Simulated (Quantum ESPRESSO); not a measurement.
# Collinear magnetic orders of MnGa with Quantum ESPRESSO

A self-consistent run ends on one state, which hangs on the start. Several orders of MnGa are started in Quantum ESPRESSO and their energies compared.

Program: Quantum ESPRESSO 7.5. Level of theory: PBE; plane waves with GBRV 1.5 PBE potentials, no spin-orbit coupling. Results are calculated unless marked as measured.

## 1. The structure

It takes space group P-6m2 (No. 187, hexagonal). The conventional cell has a = 2.747 Å, b = 2.747 Å, c = 4.119 Å, α = 90.00°, β = 90.00°, γ = 120.00°. Mn has 6 Ga at 2.60 Å and 6 Mn at 2.75 Å nearest. Nearest to Ga lie 6 Mn at 2.60 Å and 6 Ga at 2.75 Å. Farther neighbours are not listed.

The cell comes from Materials Project 2023-11-01, a database of computed structures, and need not be the stable phase.

## 2. Start 1: ferro +

The signs are those of the starting moments on the seeded atoms, the atoms that are given a moment.

ASE passes magmoms on as starting_magnetization. pw.x reads values of 1 or more as Bohr magnetons; where all are smaller, it reads them as fractions of the valence charge.

Contents of pw.py:

```python
from ase import Atoms
from ase.calculators.espresso import Espresso, EspressoProfile

atoms = Atoms(['Mn', 'Ga'],
    cell=[[2.7474043, 0.0, 0.0],
         [-1.37370215, 2.37932191, 0.0],
         [0.0, 0.0, 4.118838]],
    scaled_positions=[[0.0, 0.0, 0.0],
         [0.33333333, 0.66666667, 0.5]],
    pbc=True,
    magmoms=[3.5, 0.0])
input_data = {
    'control': {'calculation': 'scf', 'prefix': 'pwscf', 'outdir': './tmp', 'disk_io': 'nowf'},
    'system': {'ecutwfc': 40.0, 'ecutrho': 280.0, 'nbnd': 26, 'occupations': 'smearing', 'smearing': 'fd', 'degauss': 0.00999582, 'nspin': 2},
    'electrons': {'conv_thr': 4e-09, 'electron_maxstep': 150, 'mixing_beta': 0.3},
}
atoms.calc = Espresso(
    profile=EspressoProfile(command='mpirun -n 2 pw.x -nk 2', pseudo_dir='pseudo'),
    pseudopotentials={'Ga': 'ga_pbe_v1.4.uspp.F.UPF', 'Mn': 'mn_pbe_v1.5.uspp.F.UPF'},
    input_data=input_data,
    kpts=(12, 12, 12),
    koffset=(0, 0, 0))
energy = atoms.get_potential_energy(force_consistent=True)
print(f'free energy: {energy:.6f} eV')
print('site moments (muB):', atoms.get_magnetic_moments().round(3))
```

Launch:

```
$ OMP_NUM_THREADS=1 python3 pw.py > pw.log
```

What it wrote:

```text
free energy: -8524.730930 eV
site moments (muB): [ 2.188 -0.081]

--- espresso.pwo ---
Program PWSCF v.7.5 starts

Warning: card &CELL ignored
Warning: card &FCP ignored
Warning: card &RISM ignored

     Message from routine setup:
     using ibrav=0 with symmetry is DISCOURAGED, use correct ibrav instead

     K-points division:     npool     =       2
     Subspace diagonalization in iterative solution of the eigenvalue problem:

     G-vector sticks info
     --------------------
     sticks:   dense  smooth     PW     G-vecs:    dense   smooth      PW
     Sum         511     301     91                14351     6187    1139

     Using Slab Decomposition

     bravais-lattice index     =            0
     lattice parameter (alat)  =       5.1918  a.u.
     unit-cell volume          =     181.6967 (a.u.)^3
     number of atoms/cell      =            2
     number of atomic types    =            2
     number of electrons       =        34.00
     number of Kohn-Sham states=           26
     kinetic-energy cutoff     =      40.0000  Ry
     charge density cutoff     =     280.0000  Ry
     scf convergence threshold =      4.0E-09
     mixing beta               =       0.3000
     number of iterations used =            8  plain     mixing
     Exchange-correlation=  SLA  PW   PBX  PBC
                           (   1   4   3   4   0   0   0)

     celldm(1)=   5.191842  celldm(2)=   0.000000  celldm(3)=   0.000000
     celldm(4)=   0.000000  celldm(5)=   0.000000  celldm(6)=   0.000000

     crystal axes: (cart. coord. in units of alat)
               a(1) = (   1.000000   0.000000   0.000000 )
               a(2) = (  -0.500000   0.866025   0.000000 )
               a(3) = (   0.000000   0.000000   1.499174 )

     reciprocal axes: (cart. coord. in units 2 pi/alat)
               b(1) = (  1.000000  0.577350 -0.000000 )
               b(2) = (  0.000000  1.154701  0.000000 )
               b(3) = (  0.000000 -0.000000  0.667034 )

     PseudoPot. # 1 for Mn read from file:
     mn_pbe_v1.5.uspp.F.UPF
     Pseudo is Ultrasoft + core correction, Zval = 15.0
     Generated by new atomic code, or converted to UPF format
     Using radial grid of  859 points,  6 beta functions with:
                l(1) =   0
                l(2) =   0
                l(3) =   1
                l(4) =   1
                l(5) =   2
                l(6) =   2
     Q(r) pseudized with  8 coefficients,  rinner =    0.950   0.950   0.950
                                                       0.950   0.950

     PseudoPot. # 2 for Ga read from file:
     ga_pbe_v1.4.uspp.F.UPF
     Pseudo is Ultrasoft + core correction, Zval = 19.0
     Generated by new atomic code, or converted to UPF format
     Using radial grid of  871 points,  6 beta functions with:
                l(1) =   0
                l(2) =   0
                l(3) =   1
                l(4) =   1
                l(5) =   2
                l(6) =   2
     Q(r) pseudized with  8 coefficients,  rinner =    1.250   1.250   1.250
                                                       1.250   1.250

     atomic species   valence    mass     pseudopotential
     Mn               15.00    54.93804     Mn( 1.00)
     Ga               19.00    69.72300     Ga( 1.00)

     Starting magnetic structure
     atomic species   magnetization
     Mn              0.233
     Ga              0.000

     12 Sym. Ops. (no inversion) found

   Cartesian axes

     site n.     atom                  positions (alat units)
         1        Mn     tau(   1) = (   0.0000000   0.0000000   0.0000000  )
         2        Ga     tau(   2) = (  -0.0000000   0.5773503   0.7495872  )

     number of k points=   133  Fermi-Dirac smearing, width (Ry)=  0.0100

     Number of k-points >= 100: set verbosity='high' to print them.

     Dense  grid:    14351 G-vectors     FFT dimensions: (  27,  27,  45)

     Smooth grid:     6187 G-vectors     FFT dimensions: (  24,  24,  32)

     Check: negative core charge=   -0.000042
     Generating pointlists ...
     new r_m :   0.3903 (alat units)  2.0263 (a.u.) for type    1
     new r_m :   0.3903 (alat units)  2.0263 (a.u.) for type    2

     Initial potential from superposition of free atoms

     starting charge      32.4999, renormalised to      34.0000
     Starting wfcs are   25 randomized atomic wfcs +    1 random wfcs

     Self-consistent Calculation

     iteration #  1     ecut=    40.00 Ry     beta= 0.30
     Davidson diagonalization with overlap
     ethr =  1.00E-02,  avg # of iterations =  4.7

     total energy              =    -625.02830935 Ry
     estimated scf accuracy    <       7.03560116 Ry

     total magnetization       =     2.05 Bohr mag/cell
     absolute magnetization    =     2.22 Bohr mag/cell

     iteration #  2     ecut=    40.00 Ry     beta= 0.30
     Davidson diagonalization with overlap
     ethr =  1.00E-02,  avg # of iterations =  2.0

     total energy              =    -626.55093107 Ry
     estimated scf accuracy    <       0.04809452 Ry

     total magnetization       =     2.52 Bohr mag/cell
     absolute magnetization    =     2.78 Bohr mag/cell

     iteration #  3     ecut=    40.00 Ry     beta= 0.30
     Davidson diagonalization with overlap
     ethr =  1.41E-04,  avg # of iterations =  2.8

     total energy              =    -626.55202369 Ry
     estimated scf accuracy    <       0.01967629 Ry

     total magnetization       =     2.52 Bohr mag/cell
     absolute magnetization    =     2.79 Bohr mag/cell

     [... further iterations left out ...]

     iteration # 11     ecut=    40.00 Ry     beta= 0.30
     Davidson diagonalization with overlap
     ethr =  3.11E-08,  avg # of iterations =  2.0

     total energy              =    -626.55622075 Ry
     estimated scf accuracy    <       0.00000270 Ry

     total magnetization       =     2.09 Bohr mag/cell
     absolute magnetization    =     2.40 Bohr mag/cell

     iteration # 12     ecut=    40.00 Ry     beta= 0.30
     Davidson diagonalization with overlap
     ethr =  7.94E-09,  avg # of iterations =  2.1

     total energy              =    -626.55622150 Ry
     estimated scf accuracy    <       0.00000009 Ry

     total magnetization       =     2.09 Bohr mag/cell
     absolute magnetization    =     2.40 Bohr mag/cell

     iteration # 13     ecut=    40.00 Ry     beta= 0.30
     Davidson diagonalization with overlap
     ethr =  2.73E-10,  avg # of iterations =  4.2

     total energy              =    -626.55622159 Ry
     estimated scf accuracy    <       0.00000003 Ry

     total magnetization       =     2.09 Bohr mag/cell
     absolute magnetization    =     2.40 Bohr mag/cell

     iteration # 14     ecut=    40.00 Ry     beta= 0.30
     Davidson diagonalization with overlap
     ethr =  8.19E-11,  avg # of iterations =  2.0

     Magnetic moment per site  (integrated on atomic sphere of radius R)
     atom   1 (R=0.390)  charge= 13.4975  magn=  2.1875
     atom   2 (R=0.390)  charge= 17.4443  magn= -0.0806

     End of self-consistent calculation

     Number of k-points >= 100: set verbosity='high' to print the bands.

     the Fermi energy is    16.0412 ev

!    total energy              =    -626.55622165 Ry
     estimated scf accuracy    <          7.9E-10 Ry
     smearing contrib. (-TS)   =      -0.00720790 Ry
     internal energy E=F+TS    =    -626.54901376 Ry

     The total energy is F=E-TS. E is the sum of the following terms:
     one-electron contribution =    -393.91562350 Ry
     hartree contribution      =     215.81445766 Ry
     xc contribution           =     -75.19726011 Ry
     ewald contribution        =    -373.25058780 Ry

     total magnetization       =     2.09 Bohr mag/cell
     absolute magnetization    =     2.40 Bohr mag/cell

     convergence has been achieved in  14 iterations

=------------------------------------------------------------------------------=
   JOB DONE.
=------------------------------------------------------------------------------=
```

Wall time 29 s (2 MPI ranks of Intel Xeon 6975P-C (Granite Rapids), shared host); peak memory 0.33 GiB; 57 s of CPU time.

Spin moment in the atom's sphere by atom:

```
atom  spin moment in the atom's sphere (μB)
 Mn1                                   2.19
 Ga2                                  -0.08
```

Read from the output:

```yaml
smearing_term_ts: 0.09807 eV
magnetization: 2.091 μB
absolute_magnetization: 2.399 μB
final_state: ferromagnetic
```

## 3. Run 2 (antiferro q=(0,1/2,0) +−)

This order needs a doubled cell of 4 atoms. The wavevector q is in fractions of the reciprocal vectors of the crystal's primitive cell, as the cells of these inputs are built from it; moments change sign between cells as cos(2π q·R).

Contents of pw.py:

```python
from ase import Atoms
from ase.calculators.espresso import Espresso, EspressoProfile

atoms = Atoms(['Mn', 'Mn', 'Ga', 'Ga'],
    cell=[[2.7474043, 0.0, 0.0],
         [-2.7474043, 4.75864383, 0.0],
         [0.0, 0.0, 4.118838]],
    scaled_positions=[[0.0, 0.0, 0.0],
         [0.0, 0.5, 0.0],
         [0.33333333, 0.33333334, 0.5],
         [0.33333333, 0.83333334, 0.5]],
    pbc=True,
    magmoms=[3.5, -3.5, 0.0, 0.0])
input_data = {
    'control': {'calculation': 'scf', 'prefix': 'pwscf', 'outdir': './tmp', 'disk_io': 'nowf'},
    'system': {'ecutwfc': 40.0, 'ecutrho': 280.0, 'nbnd': 44, 'occupations': 'smearing', 'smearing': 'fd', 'degauss': 0.00999582, 'nspin': 2},
    'electrons': {'conv_thr': 8e-09, 'electron_maxstep': 150, 'mixing_beta': 0.3},
}
atoms.calc = Espresso(
    profile=EspressoProfile(command='mpirun -n 2 pw.x -nk 2', pseudo_dir='pseudo'),
    pseudopotentials={'Ga': 'ga_pbe_v1.4.uspp.F.UPF', 'Mn': 'mn_pbe_v1.5.uspp.F.UPF'},
    input_data=input_data,
    kpts=(12, 6, 12),
    koffset=(0, 0, 0))
energy = atoms.get_potential_energy(force_consistent=True)
print(f'free energy: {energy:.6f} eV')
print('site moments (muB):', atoms.get_magnetic_moments().round(3))
```

Launch:

```
$ OMP_NUM_THREADS=1 python3 pw.py > pw.log
```

What it wrote:

```text
[banner, memory and clock lines left out]
free energy: -17049.449778 eV
site moments (muB): [ 2.38  -2.38   0.034 -0.034]

--- espresso.pwo ---
Program PWSCF v.7.5 starts

Warning: card &CELL ignored
Warning: card &FCP ignored
Warning: card &RISM ignored

     Message from routine setup:
     using ibrav=0 with symmetry is DISCOURAGED, use correct ibrav instead

     bravais-lattice index     =            0
     lattice parameter (alat)  =       5.1918  a.u.
     unit-cell volume          =     363.3934 (a.u.)^3
     number of atoms/cell      =            4
     number of atomic types    =            3
     number of electrons       =        68.00
     number of Kohn-Sham states=           44
     kinetic-energy cutoff     =      40.0000  Ry
     charge density cutoff     =     280.0000  Ry
     scf convergence threshold =      8.0E-09
     mixing beta               =       0.3000
     number of iterations used =            8  plain     mixing
     Exchange-correlation=  SLA  PW   PBX  PBC
                           (   1   4   3   4   0   0   0)

     celldm(1)=   5.191842  celldm(2)=   0.000000  celldm(3)=   0.000000
     celldm(4)=   0.000000  celldm(5)=   0.000000  celldm(6)=   0.000000

     crystal axes: (cart. coord. in units of alat)
               a(1) = (   1.000000   0.000000   0.000000 )
               a(2) = (  -1.000000   1.732051   0.000000 )
               a(3) = (   0.000000   0.000000   1.499174 )

     reciprocal axes: (cart. coord. in units 2 pi/alat)
               b(1) = (  1.000000  0.577350 -0.000000 )
               b(2) = (  0.000000  0.577350  0.000000 )
               b(3) = (  0.000000 -0.000000  0.667034 )

     PseudoPot. # 1 for Mn read from file:
     mn_pbe_v1.5.uspp.F.UPF
     Pseudo is Ultrasoft + core correction, Zval = 15.0

     PseudoPot. # 2 for Mn read from file:
     mn_pbe_v1.5.uspp.F.UPF
     Pseudo is Ultrasoft + core correction, Zval = 15.0

     PseudoPot. # 3 for Ga read from file:
     ga_pbe_v1.4.uspp.F.UPF
     Pseudo is Ultrasoft + core correction, Zval = 19.0

     atomic species   valence    mass     pseudopotential
     Mn               15.00    54.93804     Mn( 1.00)
     Mn1              15.00    54.93804     Mn( 1.00)
     Ga               19.00    69.72300     Ga( 1.00)

     Starting magnetic structure
     atomic species   magnetization
     Mn              0.233
     Mn1            -0.233
     Ga              0.000

      4 Sym. Ops. (no inversion) found

   Cartesian axes

     site n.     atom                  positions (alat units)
         1        Mn     tau(   1) = (   0.0000000   0.0000000   0.0000000  )
         2        Mn1    tau(   2) = (  -0.5000000   0.8660254   0.0000000  )
         3        Ga     tau(   3) = (  -0.0000000   0.5773503   0.7495872  )
         4        Ga     tau(   4) = (  -0.5000000   1.4433757   0.7495872  )

     number of k points=   175  Fermi-Dirac smearing, width (Ry)=  0.0100

     Number of k-points >= 100: set verbosity='high' to print them.

     Dense  grid:    28765 G-vectors     FFT dimensions: (  27,  60,  45)

     Smooth grid:    12403 G-vectors     FFT dimensions: (  24,  45,  32)

     Check: negative core charge=   -0.000041
     Generating pointlists ...
     new r_m :   0.3903 (alat units)  2.0263 (a.u.) for type    1
     new r_m :   0.3903 (alat units)  2.0263 (a.u.) for type    2
     new r_m :   0.3903 (alat units)  2.0263 (a.u.) for type    3

     Initial potential from superposition of free atoms

     starting charge      64.9998, renormalised to      68.0000
     Starting wfcs are   50 randomized atomic wfcs

     Self-consistent Calculation

     iteration #  1     ecut=    40.00 Ry     beta= 0.30
     Davidson diagonalization with overlap
     ethr =  1.00E-02,  avg # of iterations =  2.5

     total energy              =   -1250.36361598 Ry
     estimated scf accuracy    <      13.36426389 Ry

     total magnetization       =     0.00 Bohr mag/cell
     absolute magnetization    =     4.68 Bohr mag/cell

     iteration #  2     ecut=    40.00 Ry     beta= 0.30
     Davidson diagonalization with overlap
     ethr =  1.00E-02,  avg # of iterations =  2.0

     total energy              =   -1253.08025878 Ry
     estimated scf accuracy    <       0.14449010 Ry

     total magnetization       =     0.00 Bohr mag/cell
     absolute magnetization    =     5.65 Bohr mag/cell

     [... further iterations left out ...]

     iteration # 15     ecut=    40.00 Ry     beta= 0.30
     Davidson diagonalization with overlap
     ethr =  1.32E-10,  avg # of iterations =  2.3

     total energy              =   -1253.11155524 Ry
     estimated scf accuracy    <       0.00000002 Ry

     total magnetization       =    -0.00 Bohr mag/cell
     absolute magnetization    =     5.21 Bohr mag/cell

     iteration # 16     ecut=    40.00 Ry     beta= 0.30
     Davidson diagonalization with overlap
     ethr =  2.94E-11,  avg # of iterations =  2.1

     Magnetic moment per site  (integrated on atomic sphere of radius R)
     atom   1 (R=0.390)  charge= 13.4942  magn=  2.3802
     atom   2 (R=0.390)  charge= 13.4942  magn= -2.3803
     atom   3 (R=0.390)  charge= 17.4513  magn=  0.0344
     atom   4 (R=0.390)  charge= 17.4513  magn= -0.0344

     End of self-consistent calculation

     Number of k-points >= 100: set verbosity='high' to print the bands.

     the Fermi energy is    16.2512 ev

!    total energy              =   -1253.11155527 Ry
     estimated scf accuracy    <          3.0E-09 Ry
     smearing contrib. (-TS)   =      -0.01674422 Ry
     internal energy E=F+TS    =   -1253.09481105 Ry

     The total energy is F=E-TS. E is the sum of the following terms:
     one-electron contribution =    -787.88868863 Ry
     hartree contribution      =     431.72093458 Ry
     xc contribution           =    -150.42588192 Ry
     ewald contribution        =    -746.50117508 Ry

     total magnetization       =    -0.00 Bohr mag/cell
     absolute magnetization    =     5.21 Bohr mag/cell

     convergence has been achieved in  16 iterations
```

Wall time 3 min (2 MPI ranks); peak memory 0.68 GiB.

Spin moment in the atom's sphere by atom:

```
atom  spin moment in the atom's sphere (μB)
 Mn1                                   2.38
 Mn2                                  -2.38
 Ga3                                   0.03
 Ga4                                  -0.03
```

Read from the output:

| Property | Result |
| --- | --- |
| smearing term TS | 0.2278 eV |
| magnetization | 0 μB |
| absolute magnetization | 5.207 μB |
| final state | antiferromagnetic |

## 4. Start 3: antiferro q=(0,0,1/2) +−

This order needs a doubled cell of 4 atoms.

Changes to pw.py since step 3:

```diff
@@ -5,8 +5,8 @@
     cell=[[2.7474043, 0.0, 0.0],
-         [-2.7474043, 4.75864383, 0.0],
-         [0.0, 0.0, 4.118838]],
+         [-1.37370215, 2.37932191, 0.0],
+         [0.0, 0.0, 8.237676]],
     scaled_positions=[[0.0, 0.0, 0.0],
-         [0.0, 0.5, 0.0],
-         [0.33333333, 0.33333334, 0.5],
-         [0.33333333, 0.83333334, 0.5]],
+         [0.0, 0.0, 0.5],
+         [0.33333333, 0.66666667, 0.25],
+         [0.33333333, 0.66666667, 0.75]],
     pbc=True,
@@ -22,3 +22,3 @@
     input_data=input_data,
-    kpts=(12, 6, 12),
+    kpts=(12, 12, 6),
     koffset=(0, 0, 0))
```

Launch:

```
$ OMP_NUM_THREADS=1 python3 pw.py > pw.log
```

What it wrote:

```text
     [... lines left out ...]
free energy: -17049.451704 eV
site moments (muB): [ 2.247 -2.247 -0.    -0.   ]
--- espresso.pwo ---
Program PWSCF v.7.5 starts
     [... lines left out ...]
     number of atoms/cell      =            4
     [... lines left out ...]
     number of electrons       =        68.00
     number of Kohn-Sham states=           44
     kinetic-energy cutoff     =      40.0000  Ry
     charge density cutoff     =     280.0000  Ry
     scf convergence threshold =      8.0E-09
     [... lines left out ...]
     12 Sym. Ops. (no inversion) found
     [... lines left out ...]
     number of k points=    76  Fermi-Dirac smearing, width (Ry)=  0.0100
     [... lines left out ...]
     iteration # 17     ecut=    40.00 Ry     beta= 0.30
     [... lines left out ...]
     Magnetic moment per site  (integrated on atomic sphere of radius R)
     atom   1 (R=0.390)  charge= 13.4984  magn=  2.2474
     atom   2 (R=0.390)  charge= 13.4984  magn= -2.2473
     atom   3 (R=0.390)  charge= 17.4453  magn= -0.0000
     atom   4 (R=0.390)  charge= 17.4453  magn= -0.0000
     [... lines left out ...]
     the Fermi energy is    16.0507 ev
!    total energy              =   -1253.11169683 Ry
     estimated scf accuracy    <          4.1E-09 Ry
     smearing contrib. (-TS)   =      -0.01644563 Ry
     [... lines left out ...]
     total magnetization       =     0.00 Bohr mag/cell
     absolute magnetization    =     4.86 Bohr mag/cell
     convergence has been achieved in  17 iterations
```

Wall time 83 s (2 MPI ranks); peak memory 0.48 GiB; 2.8 min of CPU time.

Spin moment in the atom's sphere by atom:

```
atom  spin moment in the atom's sphere (μB)
 Mn1                                   2.25
 Mn2                                  -2.25
 Ga3                                   0.00
 Ga4                                   0.00
```

Numbers from this step:

| Quantity | Value |
| --- | --- |
| smearing term TS | 0.2238 eV |
| magnetization | 0 μB |
| absolute magnetization | 4.858 μB |
| final state | antiferromagnetic |

(Part 1 of 2 ends here.)

[Logs and program files are shortened in this print: banners, set-up blocks, solver, clock and traceback lines can be left out without a mark of their own.]

[Logs are printed without paths, hosts, clocks, repeated set-up lines and the standing remarks that a program may print on its own settings, such as how far it seeks lower states.]

[Hosts, paths, dates, database ids (printed as entryN), source tags and the programs' standing remarks are cut or masked in the printed files.]

[Where a cell is said to come from a database of computed structures, the database is the Materials Project.]
